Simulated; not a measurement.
# Cost against accuracy in the optics of ScGaS3 (model structure)

Settings are changed, step by step, from a base run on ScGaS3 (model structure). The cell was made here by substitution or stacking, whether or not such a phase is known. It was built so: All La replaced by Sc and O replaced by S in the Pm-3m structure of LaGaO3.

Calculated with an electronic-structure code; DFT, PBE, plane-wave PAW, default files, scalar-relativistic, independent-particle optical response without local fields.

### Step 1. The structure

The structure is cubic, space group Pm-3m (No. 221). Conventional cell: a = 4.448 Å, b = 4.448 Å, c = 4.448 Å, α = 90.00°, β = 90.00°, γ = 90.00°. Ga has 6 S at 2.22 Å nearest. Sc has 12 S at 3.15 Å nearest. S has 2 Ga at 2.22 Å and 4 Sc at 3.15 Å nearest. All La replaced by Sc and O replaced by S in the Pm-3m structure of LaGaO3. Farther neighbours and most contacts between anions are not listed.

### Step 2. Relaxation

Spectra hang on bond lengths, so the cell is first brought to its minimum.

This step: DFT, PBE, plane-wave PAW, default files, scalar-relativistic, relaxation.

Input file input.yaml:

```yaml
crystal:
  lattice:
    - [4.44812172, 0.0, 0.0]
    - [0.0, 4.44812172, 0.0]
    - [0.0, 0.0, 4.44812172]
  atoms:
    - { symbol: Ga, position: [0.0, 0.0, 0.0] }
    - { symbol: Sc, position: [0.5, 0.5, 0.5] }
    - { symbol: S, position: [0.5, 0.0, 0.0] }
    - { symbol: S, position: [0.0, 0.0, 0.5] }
    - { symbol: S, position: [0.0, 0.5, 0.0] }
kpoints:
  mp_grid: { grid: [5, 5, 5] }
scf:
  occupations: { method: fermi_dirac, width: 0.05 }
hamiltonian:
  xc: pbe
  pseudopotentials: { kind: paw }
output:
  forces: true
  stress: true
relax:
  f_tol: 0.02
  max_steps: 50
  cell: {}
```

Run with:

```console
$ dft run input.yaml --threads 2 --pin off --max-ram 5120MiB --backend cpu --events-out ev --progress --plain --runs-dir out
```

Numbers of over 12 decimals in the logs are rounded to 6 here.

The log of the run:

```text
Engine: dft, aarch64-unknown-linux-gnu
Pseudopotentials: kind: paw
Pseudopotential: Ga, paw, valence charge 13, recommended cutoff 420 eV (normal), Ga.paw
Pseudopotential: Sc, paw, valence charge 11, recommended cutoff 420 eV (normal), Sc.paw
Pseudopotential: S, paw, valence charge 6, recommended cutoff 420 eV (normal), S.paw
Functional definition: PBE
  parameter kappa = 0.804
[...]
F+E_penalty+E_count = -8626.91296317 eV   max|allowed force component| = 2.826e-29 eV/Å   (the final SCF, on the basis selected at the relaxed cell)
  cell:  # Å, volume = 101.2539 Å³
    - [4.660909, 0, 0]
    - [0, 4.660909, 0.0]
    - [0, 0.0, 4.660909]
  atoms:
    - { symbol: Ga, position: [0, 0, 0] }
    - { symbol: Sc, position: [0.500000, 0.500000, 0.500000] }
    - { symbol: S, position: [0.500000, 0, 0] }
    - { symbol: S, position: [0, 0, 0.500000] }
    - { symbol: S, position: [0, 0.500000, 0] }
[key lines of the parts left out:]
SCF converged after 7 iterations
Free energy (F): -8626.912963 eV
Fermi energy:    7.608037 eV
P = ⅓ Tr σ = 0.0369 GPa (0.369 kbar)
```

Elapsed: 3.9 s, on 2 threads of Arm Neoverse V2, shared host; peak memory 0.38 GiB.

The steps of the relaxation:

```
step  energy less that of the first step (eV)  largest force component (eV/Å)  pressure (GPa)  volume (Å³)
   1                                   0.0000                          0.0000           14.56        88.01
   2                                  -0.5066                          0.0000            2.55        98.18
   3                                  -0.5291                          0.0000            0.49       100.65
   4                                  -0.5300                          0.0000            0.02       101.25
  5*                                  -0.5329                          0.0000            0.04       101.25
```

Relaxation steps marked * repeat the geometry before them on a plane-wave basis chosen anew for their cell, so energy and pressure can jump there.

Forces are held to the 48 operations that the run works with; a distortion that breaks them can't arise in this run.

```
conventional cell, symmetrised  before  after   change
                         a (Å)   4.448  4.661   +4.8 %
                         b (Å)   4.448  4.661   +4.8 %
                         c (Å)   4.448  4.661   +4.8 %
              volume (Å³/atom)   17.60  20.25  +15.0 %
```

Final coordinates:

```cif
data_structure
_symmetry_space_group_name_H-M 'P 1'
_symmetry_Int_Tables_number 1
_cell_length_a 4.6609
_cell_length_b 4.6609
_cell_length_c 4.6609
_cell_angle_alpha 90.000
_cell_angle_beta 90.000
_cell_angle_gamma 90.000
_cell_volume 101.25
loop_
_atom_site_label
_atom_site_type_symbol
_atom_site_fract_x
_atom_site_fract_y
_atom_site_fract_z
_atom_site_occupancy
Ga1 Ga 0.00000 0.00000 0.00000 1
Sc2 Sc 0.50000 0.50000 0.50000 1
S3 S 0.50000 0.00000 0.00000 1
S4 S 0.00000 0.00000 0.50000 1
S5 S 0.00000 0.50000 0.00000 1
```

The relaxation ends with a pressure of 0.04 GPa.

### Step 3. Spectrum

With the density converged, the vertical transitions are summed over the zone.

This step: DFT, PBE, plane-wave PAW, default files, scalar-relativistic, independent-particle optical response without local fields.

Input file input.yaml:

```yaml
crystal:
  lattice:
    - [4.6609085572, 0.0, 0.0]
    - [0.0, 4.6609085572, 0.0]
    - [0.0, 0.0, 4.6609085572]
  atoms:
    - { symbol: Ga, position: [0.0, 0.0, 0.0] }
    - { symbol: Sc, position: [0.5, 0.5, 0.5] }
    - { symbol: S, position: [0.5, 0.0, 0.0] }
    - { symbol: S, position: [0.0, 0.0, 0.5] }
    - { symbol: S, position: [0.0, 0.5, 0.0] }
kpoints:
  mp_grid: { grid: [6, 6, 6] }
scf:
  occupations: { method: fermi_dirac, width: 0.1 }
hamiltonian:
  xc: pbe
  pseudopotentials: { kind: paw }
output:
  optics:
    e_range: [0, 25]
    de: 0.05
    sigma: 0.1
    drude_damping: 0.1
    nscf_kmesh: { grid: [8, 8, 8] }
    bands: auto
```

The log of the run:

```text
[...]
Crystal: 5 atoms, lattice volume = 101.254 Å³
Basis set: ecut = 420 eV, 1935 PW (Γ)
Bands: 26, of which v1, the nominal top of the filled ones, is band 21 counted from 1 (20 counted from 0)
[...]
k-points: 20 of 216
[...]
SCF 1 converged in 10 iterations: F = -8626.958774 eV  dr2 = 1.41e-12
[...]
SCF converged after 10 iterations
Free energy (F): -8626.958774 eV
[...]
Fermi energy:    7.627442 eV
[...]
(head of the table of spectra)
# intraband_term = drude
# n_periodic_directions = 3
# eps1_interband_at_0(xx yy zz xy xz yz) = 36.182150 36.182150 36.182150 -0.000000 0.000000 -0.000000
# eps1_interband_at_0_completed(xx yy zz) = 36.203621 36.203621 36.203621
# k_sum = mesh_cells
# eps2_relative_error = 0.0021
# drude_weight_relative_error = 0.0057
# eps1_interband_at_0_relative_error = 0.0044
# f_sum_interband_n_eff(xx yy zz) = 27.354375 27.354375 27.354375
# f_sum_interband_n_eff_momentum_only(xx yy zz) = 29.957643 29.957643 29.957643
# fermi_ev = 7.670406
# fermi_mp_grid = 8 8 8
# fermi_mp_shift = 0 0 0
# occupation_method = fermi_dirac
# smearing_width_ev = 1e-1
# drude_damping_ev = 1e-1
# drude_plasma_energy_squared_ev2(xx yy zz xy xz yz) = 8.238379 8.238379 8.238379 0.000000 0.000000 0.000000
# drude_plasma_energy_ev(xx yy zz) = 2.870258 2.870258 2.870258
# f_sum_intraband_n_eff(xx yy zz) = 0.604977 0.604977 0.604977
# f_sum_n_eff(xx yy zz) = 27.959352 27.959352 27.959352 of n_electrons = 42.000000
```

Elapsed: 74 s, on 2 threads; peak memory 1.5 GiB; 2.4 min of CPU time.

This step gave:

| Property | Result |
| --- | --- |
| main peak of the optical conductivity above 1 eV, first axis | 7.831 eV |
| centre of weight of the strongest loss peak in the window | 18.06 eV |
| Drude plasma energy, first axis | 2.870 eV |
| bands summed | 103 |
| spectra valid up to | 39.44 eV |
| program's estimate of the k-sum error in Im epsilon | 0.21 % |
| electrons in the f-sum | 27.96 |

The Im ε, any direction has structure finer than the step of the table below, so its rows give means over 0.5 eV, whole bins alone (the curve runs from 0.3 to 25 eV). Peaks (eV: height): 1.05: 19.4, 1.65: 19.0, 4.85: 9.68, 7.80: 8.21.

Im ε, any direction against photon energy; means over each step:

photon energy (eV), Im ε, any direction and a bar:
```
      1.0       16.9 #############################
      1.5       17.4 ##############################
      2.0       14.1 ########################
      2.5        8.1 ##############
      3.0        5.9 ##########
      3.5        5.4 #########
      4.0        8.0 ##############
      4.5        8.2 ##############
      5.0        8.8 ###############
      5.5        6.2 ###########
      6.0        5.8 ##########
      6.5        5.7 ##########
      7.0        4.7 ########
      7.5        6.3 ###########
      8.0        7.5 #############
      8.5        5.2 #########
      9.0        4.0 #######
      9.5        3.5 ######
     10.0        2.7 #####
     10.5        2.1 ####
     11.0        1.9 ###
     11.5        1.5 ###
     12.0        1.4 ##
     12.5        1.4 ##
     13.0        1.3 ##
     13.5        0.9 #
     14.0        0.8 #
     14.5        0.8 #
     15.0        0.6 #
     15.5        0.5 #
     16.0        0.4 #
     16.5        0.4 #
     17.0        0.3 
     17.5        0.3 
     18.0        0.3 
     18.5        0.3 
     19.0        0.2 
     19.5        0.2 
     20.0        0.2 
     20.5        0.1 
     21.0        0.1 
     21.5        0.1 
     22.0        0.2 
     22.5        0.1 
     23.0        0.1 
     23.5        0.1 
     24.0        0.1 
     24.5        0.1
```

### Step 4. All-electron LAPW

The same functional with all electrons and no frozen core.

This step: DFT, PBE, all-electron LAPW, scalar-relativistic, independent-particle optical response without local fields.

input.yaml, the sections that differ from step 3:

```yaml
hamiltonian:
  xc: pbe
  pseudopotentials: { kind: all_electron, lapw: {} }
output:
  optics:
    e_range: [0, 20]
    de: 0.05
    sigma: 0.1
    drude_damping: 0.1
    nscf_kmesh: { grid: [10, 10, 10] }
    bands: { spectra_wanted_up_to: 20 }
# crystal, kpoints, scf: as in step 3
```

The log of the run:

```text
[...]
Crystal: 5 atoms, lattice volume = 101.254 Å³
Basis set: ecut = 331.909939 eV, 1357 PW (Γ), exchange–correlation at level 2
Bands: 48, of which v1, the nominal top of the filled ones, is band 40 counted from 1 (39 counted from 0)
[...]
k-points: 20 of 216
[...]
SCF 1 converged in 16 iterations: F = -106285.366146 eV  dr2 = 4.23e-12
[...]
SCF converged after 16 iterations
Free energy (F): -106285.366146 eV
[...]
Fermi energy:    8.591865 eV
[...]
(head of the table of spectra)
# intraband_term = drude
# n_periodic_directions = 3
[...]
# f_sum_interband_n_eff(xx yy zz) = 30.801000 30.801000 30.801000
# fermi_ev = 8.631820
# fermi_mp_grid = 10 10 10
# fermi_mp_shift = 0 0 0
# occupation_method = fermi_dirac
# smearing_width_ev = 1e-1
# intraband_participation_number = 138.258092 of 1000 mesh points
# intraband_mesh_spread = 2.111829
# drude_damping_ev = 1e-1
[...]
# drude_plasma_energy_ev(xx yy zz) = 2.599081 2.599081 2.599081
# intraband_mesh_error_estimate(xx yy zz lowest highest) = -0.194298 -0.194298 -0.194298 -0.194298 -0.194298
# f_sum_intraband_n_eff(xx yy zz) = 0.496063 0.496063 0.496063
# f_sum_n_eff(xx yy zz) = 31.297101 31.297101 31.297101 of n_electrons = 80.000000
# n_bands = 99
# n_bands_set_by = photon_energy
# valid_up_to_ev = 30.365527
```

Wall time 2.5 min (2 threads); peak memory 0.84 GiB.

Read-outs, printed or worked out from the files:

* Drude plasma energy, first axis: 2.599 eV
* bands summed: 99
* spectra valid up to: 30.37 eV
* electrons in the f-sum: 31.30

The sum runs over mesh points 0.13 Å⁻¹ apart with no interpolation, so peaks are partly noise of the mesh, and the Drude plasma energy, a sum over the Fermi surface, isn't converged.

The runs together. Table of Im ε by photon energy; read off at these points:

| photon energy (eV) | base run | all-electron LAPW |
| --- | --- | --- |
| 0.50 | 18.0 | 15.4 |
| 1.00 | 19.1 | 20.6 |
| 1.50 | 16.5 | 17.2 |
| 1.65 | 19.0 | 17.2 |
| 2.00 | 14.1 | 15.4 |
| 2.50 | 7.74 | 7.79 |
| 3.00 | 5.63 | 4.89 |
| 3.50 | 5.47 | 5.50 |
| 4.00 | 8.03 | 4.49 |
| 4.50 | 7.88 | 9.15 |
| 4.85 | 9.68 | 9.96 |
| 5.00 | 9.01 | 6.81 |
| 5.15 | 8.14 | 10.9 |
| 5.50 | 6.10 | 5.76 |
| 6.00 | 5.55 | 5.47 |
| 6.50 | 5.41 | 5.69 |
| 7.00 | 4.63 | 4.55 |
| 7.50 | 6.25 | 5.75 |
| 7.80 | 8.21 | 8.62 |
| 8.00 | 7.40 | 7.73 |
| 8.50 | 5.10 | 4.53 |
| 9.00 | 3.65 | 3.35 |
| 9.50 | 3.34 | 2.99 |
| 10.00 | 2.64 | 2.42 |
| 10.50 | 2.04 | 2.07 |
| 11.00 | 1.88 | 1.98 |
| 11.50 | 1.46 | 1.32 |
| 12.00 | 1.31 | 1.28 |
| 12.50 | 1.45 | 1.58 |
| 13.00 | 1.38 | 1.40 |
| 13.50 | 0.931 | 0.926 |
| 14.00 | 0.807 | 0.855 |
| 14.50 | 0.751 | 0.850 |
| 15.00 | 0.610 | 0.639 |
| 15.50 | 0.444 | 0.405 |
| 16.00 | 0.419 | 0.442 |
| 16.50 | 0.399 | 0.369 |
| 17.00 | 0.320 | 0.309 |
| 17.50 | 0.268 | 0.271 |
| 18.00 | 0.255 | 0.244 |
| 18.50 | 0.255 | 0.241 |
| 19.00 | 0.232 | 0.250 |
| 19.50 | 0.200 | 0.200 |
| 20.00 | 0.190 | 0.215 |
| 20.50 | 0.148 | - |
| 21.00 | 0.133 | - |
| 21.50 | 0.134 | - |
| 22.00 | 0.152 | - |
| 22.50 | 0.127 | - |
| 23.00 | 0.0984 | - |
| 23.50 | 0.121 | - |
| 24.00 | 0.140 | - |
| 24.50 | 0.0758 | - |
| 25.00 | 0.0784 | - |

The Drude plasma energy along the first axis goes from 2.87 to 2.60 eV, at 2.0 times the base run's time. Part of this change is the error of a sum at mesh points without interpolation, not the method.

### Step 5. Functional r2SCAN

The geometry of step 3 again, with the functional and the cutoff changed.

One rung up from the GGA: a meta-GGA.

This step: DFT, r2SCAN, plane-wave PAW, default files, scalar-relativistic, independent-particle optical response without local fields.

input.yaml, the sections that differ from step 4:

```yaml
hamiltonian:
  xc: r2scan
  pseudopotentials: { kind: paw }
output:
  optics:
    e_range: [0, 25]
    de: 0.05
    sigma: 0.1
    drude_damping: 0.1
    nscf_kmesh: { grid: [8, 8, 8] }
    bands: auto
# crystal, kpoints, scf: as in step 4
```

Total energies of two functionals don't compare. The cutoff isn't typed and follows the default for these files.

The log of the run:

```text
[...]
Crystal: 5 atoms, lattice volume = 101.254 Å³
Basis set: ecut = 500 eV, 2553 PW (Γ), exchange–correlation on 144×144×144 points (64 copies of the dense FFT grid, shifted against one another)
Bands: 26, of which v1, the nominal top of the filled ones, is band 21 counted from 1 (20 counted from 0)
[...]
k-points: 20 of 216
[...]
SCF 1 converged in 13 iterations: F = -8650.970450 eV  dr2 = 1.53e-12
[...]
SCF converged after 13 iterations
Free energy (F): -8650.970450 eV
[...]
Fermi energy:    7.556079 eV
[...]
(head of the table of spectra)
# intraband_term = drude
# n_periodic_directions = 3
[...]
# eps1_interband_at_0_completed(xx yy zz) = 29.656058 29.656058 29.656058
# k_sum = mesh_cells
# eps2_relative_error = 0.0016
# drude_weight_relative_error = 0.0068
# eps1_interband_at_0_relative_error = 0.0042
# f_sum_interband_n_eff(xx yy zz) = 28.811316 28.811316 28.811316
# f_sum_interband_n_eff_momentum_only(xx yy zz) = 28.559699 28.559699 28.559699
# fermi_ev = 7.610258
# fermi_mp_grid = 8 8 8
# fermi_mp_shift = 0 0 0
# occupation_method = fermi_dirac
# smearing_width_ev = 1e-1
# drude_damping_ev = 1e-1
[...]
# drude_plasma_energy_ev(xx yy zz) = 2.667792 2.667792 2.667792
# f_sum_intraband_n_eff(xx yy zz) = 0.522638 0.522638 0.522638
# f_sum_n_eff(xx yy zz) = 29.333954 29.333954 29.333954 of n_electrons = 42.000000
```

Wall time 1.9 min (2 threads); peak memory 1.8 GiB; 3.8 min of CPU time.

Numbers from this step:

```
main peak of the optical conductivity above 1 eV, first axis : 8.403 eV
centre of weight of the strongest loss peak in the window    : 18.77 eV
Drude plasma energy, first axis                              : 2.668 eV
bands summed                                                 : 103
spectra valid up to                                          : 41.33 eV
program's estimate of the k-sum error in Im epsilon          : 0.16 %
electrons in the f-sum                                       : 29.33
```

The Im ε has structure finer than the step of the table below, so its rows give means over 0.5 eV, whole bins alone (the curve runs from 0.3 to 25 eV). Peaks (eV: height): base run 1.05: 19.4, 1.65: 19.0, 4.85: 9.68, 7.80: 8.21; functional r2SCAN 1.20: 15.4, 1.85: 16.2, 5.30: 8.55, 8.40: 8.50.

The runs together. Table of Im ε by photon energy; means over each step:

```
photon energy (eV)  base run  functional r2SCAN
               1.0      16.9               11.7
               1.5      17.4               13.9
               2.0      14.1               14.6
               2.5      8.09               8.35
               3.0      5.90               6.09
               3.5      5.44               3.85
               4.0      7.99               4.90
               4.5      8.21               7.27
               5.0      8.85               6.65
               5.5      6.23               7.58
               6.0      5.75               5.72
               6.5      5.71               5.24
               7.0      4.67               5.50
               7.5      6.29               4.97
               8.0      7.49               5.58
               8.5      5.21               7.71
               9.0      4.02               5.53
               9.5      3.53               4.00
              10.0      2.73               3.78
              10.5      2.11               2.73
              11.0      1.92               2.21
              11.5      1.52               1.99
              12.0      1.36               1.72
              12.5      1.43               1.41
              13.0      1.32               1.48
              13.5     0.939               1.45
              14.0     0.822              0.995
              14.5     0.755              0.837
              15.0     0.615              0.802
              15.5     0.458              0.682
              16.0     0.418              0.535
              16.5     0.388              0.443
              17.0     0.323              0.409
              17.5     0.276              0.363
              18.0     0.256              0.309
              18.5     0.254              0.262
              19.0     0.225              0.253
              19.5     0.196              0.255
              20.0     0.182              0.226
              20.5     0.150              0.193
              21.0     0.130              0.179
              21.5     0.134              0.143
              22.0     0.150              0.126
              22.5     0.128              0.124
              23.0     0.108              0.150
              23.5     0.129              0.128
              24.0     0.133              0.105
              24.5    0.0801              0.112
```

The conductivity's main peak above 1 eV goes from 7.83 to 8.40 eV, the Drude plasma energy along the first axis goes from 2.87 to 2.67 eV and the centre of weight of the strongest loss peak goes from 18.1 to 18.8 eV, at 1.5 times the base run's time.

(Part 1 of 2 ends here.)

[Logs are printed without paths, hosts, clocks, repeated set-up lines and the standing remarks that a program may print on its own settings, such as how far it seeks lower states.]

[Hosts, paths, dates, database ids (printed as entryN), source tags and the programs' standing remarks are cut or masked in the printed files.]
